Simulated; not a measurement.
# Magnetic state of EuMn2P2 from several starts, part 2 of 2

Wanted: the moments of EuMn2P2 and the energy of each order that was tried.

Plane-wave spin-polarised DFT; first run at PBEsol with U = 6 eV on Eu f; each input names its own settings.

So far, largest site moment (μB): step 2 (start 1: ferro +++) 6.87; step 3 (start 2: ferri ++−) 6.85; step 4 (run 3 (antiferro q=(0,1/2,0) +−+−+−)) 6.84.

In doubt: couplings from runs with rigid moments are approximate, which bears on exchange couplings and what follows from them.

**5. Start 4: antiferro q=(0,0,1/2) +−+−+−**

Level of this step: PBEsol with U = 6 eV on Eu f; plane-wave spin-polarised DFT, collinear, default PAW files, self-consistent single point.

The density is converged from the given moments; the state reached depends on that start.

The cell is doubled to 10 atoms to hold this order.

This run holds the same structure in another cell (b 8.286 → 4.143 Å, c 7.034 → 14.068 Å).

The input, input.yaml:

```yaml
crystal:
  lattice:
    - [4.143, 0.0, 0.0]
    - [-2.0715, 3.5879432479, 0.0]
    - [0.0, 0.0, 14.068]
  atoms:
    - { symbol: Eu, position: [0.0, 0.0, 0.0], spin: 7.0 }
    - { symbol: Eu, position: [0.0, 0.0, 0.5], spin: -7.0 }
    - { symbol: Mn, position: [0.3333333333, 0.6666666667, 0.31], spin: 3.5 }
    - { symbol: Mn, position: [0.3333333333, 0.6666666667, 0.81], spin: -3.5 }
    - { symbol: Mn, position: [0.6666666667, 0.3333333333, 0.19], spin: 3.5 }
    - { symbol: Mn, position: [0.6666666667, 0.3333333333, 0.69], spin: -3.5 }
    - { symbol: P, position: [0.3333333333, 0.6666666667, 0.13] }
    - { symbol: P, position: [0.3333333333, 0.6666666667, 0.63] }
    - { symbol: P, position: [0.6666666667, 0.3333333333, 0.37] }
    - { symbol: P, position: [0.6666666667, 0.3333333333, 0.87] }
magnetization:
  spin_polarized: true
kpoints:
  mp_grid: { grid: [12, 12, 3] }
hamiltonian:
  xc: pbesol
  hubbard:
    sites: [{ species: Eu, l: f, u_eff: 6.0 }]
    projectors: ortho-atomic
scf:
  occupations: { method: fermi_dirac, width: 0.1 }
  lower_state_search: "off"
checkpoint:
  write: ground.run
  compress: false
  write_wavefunctions: false
  write_every: 100000
```

Run with:

```bash
$ dft run input.yaml --threads 4 --pin off --max-ram 8192MiB --backend cpu --events-out ev --progress --plain --runs-dir out
```

Numbers of over 12 decimals in the logs are rounded to 6 here.

The log of the run:

```text
[...]
Crystal: 10 atoms, lattice volume = 209.119 Å³
Basis set: ecut = 420 eV, 4055 PW (Γ)
Bands: 86, of which v1, the nominal top of the filled ones, is band 57 counted from 1 (56 counted from 0)
Symmetry: 6 space group operations
[...]
k-points: 50 of 432 (time reversal used)
[...]
Starting moments: Σ|m| = 28 μB on 6 of 10 sites
[...]
Free energy (F): -35767.908538 eV
[...]
Internal energy: -35767.574906 eV  (E = F + TS)
E sigma→0 (E₀):  -35767.741722 eV
Entropy (-TS):   -0.333632 eV (-33.363 meV/atom)
Fermi energy:    9.996928 eV
[...]
Occupation matrices written to <dir>
[key lines of the parts left out:]
SCF converged after 19 iterations
Magnetization: 0.0000 μB (57.0000 up, 57.0000 down)
```

Run time: 46 s. Hardware: 4 threads of Arm Neoverse V1, shared host; peak memory 1.7 GiB.

The run ends antiferromagnetic, with moments up to 6.84 μB, 10.6 meV an atom below the first run in free energy.

**6. Run 5 (antiferro q=(0,1/2,1/2) +−−+−+)**

The cell is doubled to 10 atoms to hold this order.

This run holds the same structure in another cell (b 4.143 → 8.286 Å, c 14.068 → 8.163 Å, α 90.0 → 59.5°, β 90.0 → 104.7°).

input.yaml, the sections that differ from step 5:

```yaml
crystal:
  lattice:
    - [4.143, 0.0, 0.0]
    - [-4.143, 7.1758864958, 0.0]
    - [-2.0715, 3.5879432479, 7.034]
  atoms:
    - { symbol: Eu, position: [0.0, 0.0, 0.0], spin: 7.0 }
    - { symbol: Eu, position: [0.0, 0.5, 0.0], spin: -7.0 }
    - { symbol: Mn, position: [0.3333333333, 0.0233333333, 0.62], spin: -3.5 }
    - { symbol: Mn, position: [0.3333333333, 0.5233333333, 0.62], spin: 3.5 }
    - { symbol: Mn, position: [0.6666666667, 0.9766666666, 0.38], spin: -3.5 }
    - { symbol: Mn, position: [0.6666666667, 0.4766666666, 0.38], spin: 3.5 }
    - { symbol: P, position: [0.3333333333, 0.2033333333, 0.26] }
    - { symbol: P, position: [0.3333333333, 0.7033333333, 0.26] }
    - { symbol: P, position: [0.6666666667, 0.7966666666, 0.74] }
    - { symbol: P, position: [0.6666666667, 0.2966666666, 0.74] }
kpoints:
  mp_grid: { grid: [12, 6, 12] }
# magnetization, hamiltonian, scf, checkpoint: as in step 5
```

The log of the run:

```text
[...]
Crystal: 10 atoms, lattice volume = 209.119 Å³
Basis set: ecut = 420 eV, 4083 PW (Γ)
Bands: 86, of which v1, the nominal top of the filled ones, is band 57 counted from 1 (56 counted from 0)
Symmetry: 4 space group operations
[...]
k-points: 242 of 864
[...]
Starting moments: Σ|m| = 28 μB on 6 of 10 sites
[...]
Free energy (F): -35768.562747 eV
[...]
Internal energy: -35768.403893 eV  (E = F + TS)
E sigma→0 (E₀):  -35768.483320 eV
Entropy (-TS):   -0.158854 eV (-15.885 meV/atom)
Fermi energy:    9.988513 eV
[...]
Occupation matrices written to <dir>
[key lines of the parts left out:]
SCF converged after 21 iterations
Magnetization: 0.0000 μB (57.0000 up, 57.0000 down)
```

The job ended after 2.5 min (4 threads; peak memory 5.7 GiB; 9.6 min of CPU time).

The run ends antiferromagnetic, with moments up to 6.86 μB, 76.0 meV an atom below the first run in free energy.

**7. The states side by side**

Lowest of the starts tried; no proof of the ground state. Ranking, by row:

```
                   typed order        final state  order kept  energy over the lowest (meV an atom)  energy (meV a magnetic atom)  largest moment (μB)  net moment (μB a cell)  atoms
                     ferri ++-      ferrimagnetic         yes                                     0                             0                6.851                   7.015      5
antiferro q=(0,1/2,1/2) +--+-+  antiferromagnetic         yes                                 50.14                         83.57                6.858                       0     10
  antiferro q=(0,1/2,0) +-+-+-  antiferromagnetic         yes                                  56.9                         94.83                6.844                       0     10
  antiferro q=(0,0,1/2) +-+-+-  antiferromagnetic         yes                                 115.6                         192.6                6.843                       0     10
                     ferro +++      ferromagnetic         yes                                 126.2                         210.3                6.867                   14.15      5
```

**8. Do the couplings give these energies?**

Couplings from a run on the lowest state (rigid moments), the nearest shells, then any above a tenth of the largest J:

| pair | distance (Å) | mean J (meV) | range within the shell (meV) |
| --- | --- | --- | --- |
| Mn–Mn | 2.93 | -41.1 | 0 |
| Eu–Mn | 3.59 | -0.666 | 0.86 |
| Eu–Eu | 4.14 | 0.510 | 0 |
| Mn–Mn | 4.14 | -9.93 | 0.23 |
| Eu–Mn | 4.97 | 0.897 | 0.017 |
| Mn–Mn | 5.07 | -0.905 | 0 |
| Eu–Mn | 5.48 | 0.709 | 0.20 |
| Mn–Mn | 5.86 | -0.475 | 0 |

With E = −Σ J e·e over ordered pairs, summed pair by pair out to 10.15 Å, the orders cost (meV a magnetic atom):

| typed order | self-consistent | from the couplings |
| --- | --- | --- |
| ferri ++- | 0.0 | 0.0 |
| antiferro q=(0,1/2,1/2) +--+-+ | 83.6 | 62.3 |
| antiferro q=(0,1/2,0) +-+-+- | 94.8 | 59.6 |
| antiferro q=(0,0,1/2) +-+-+- | 192.6 | 165.4 |
| ferro +++ | 210.3 | 172.6 |

**9. What came out**

```yaml
lowest_state_found: ferrimagnetic (typed ferri ++−)
largest_site_moment_in_that_state: 6.85 μB
net_moment_a_cell_in_that_state: 7.01 μB
next_state: antiferromagnetic, 83.6 meV a magnetic atom higher
```

What this shows: Of the runs that finished, the ferrimagnetic state from the start «ferri ++−» lies lowest, with moments up to 6.85 μB, 84 meV a magnetic atom below the next, an antiferromagnetic state. A coupling run on the lowest state with moments reads a negative rotation (-8.9 meV a cell at q = (0.08, 0.17, 0.00) of its cell, a point of a coarse mesh), so another order, collinear or not, may lie lower; for orders in the ranking the self-consistent energies outweigh this reading. The couplings rank the orders otherwise than the self-consistent runs; why was not tested.

To bear in mind: The k meshes of the cells are not all equivalent, which blurs small differences. Only free energies at a smearing of 0.1 eV are compared; with states at the Fermi level the differences shift at zero width. Only 5 distinct end states were reached, which is no proof of the ground state: further patterns and wavevectors are not in the ranking. The cell is a database entry; whether it is the phase that this substance takes at low temperature was not checked, so the results belong to this structure alone. The program's own search for lower states was off in the run that this rests on. The 4f shell is half filled, so it carries no orbital moment to first order.

[Logs and program files are shortened in this print: banners, set-up blocks, solver, clock and traceback lines can be left out without a mark of their own.]

[Logs are printed without paths, hosts, clocks, repeated set-up lines and the standing remarks that a program may print on its own settings, such as how far it seeks lower states.]

[Hosts, paths, dates, database ids (printed as entryN), source tags and the programs' standing remarks are cut or masked in the printed files.]

[Where a cell is said to come from a database of computed structures, the database is the Materials Project.]
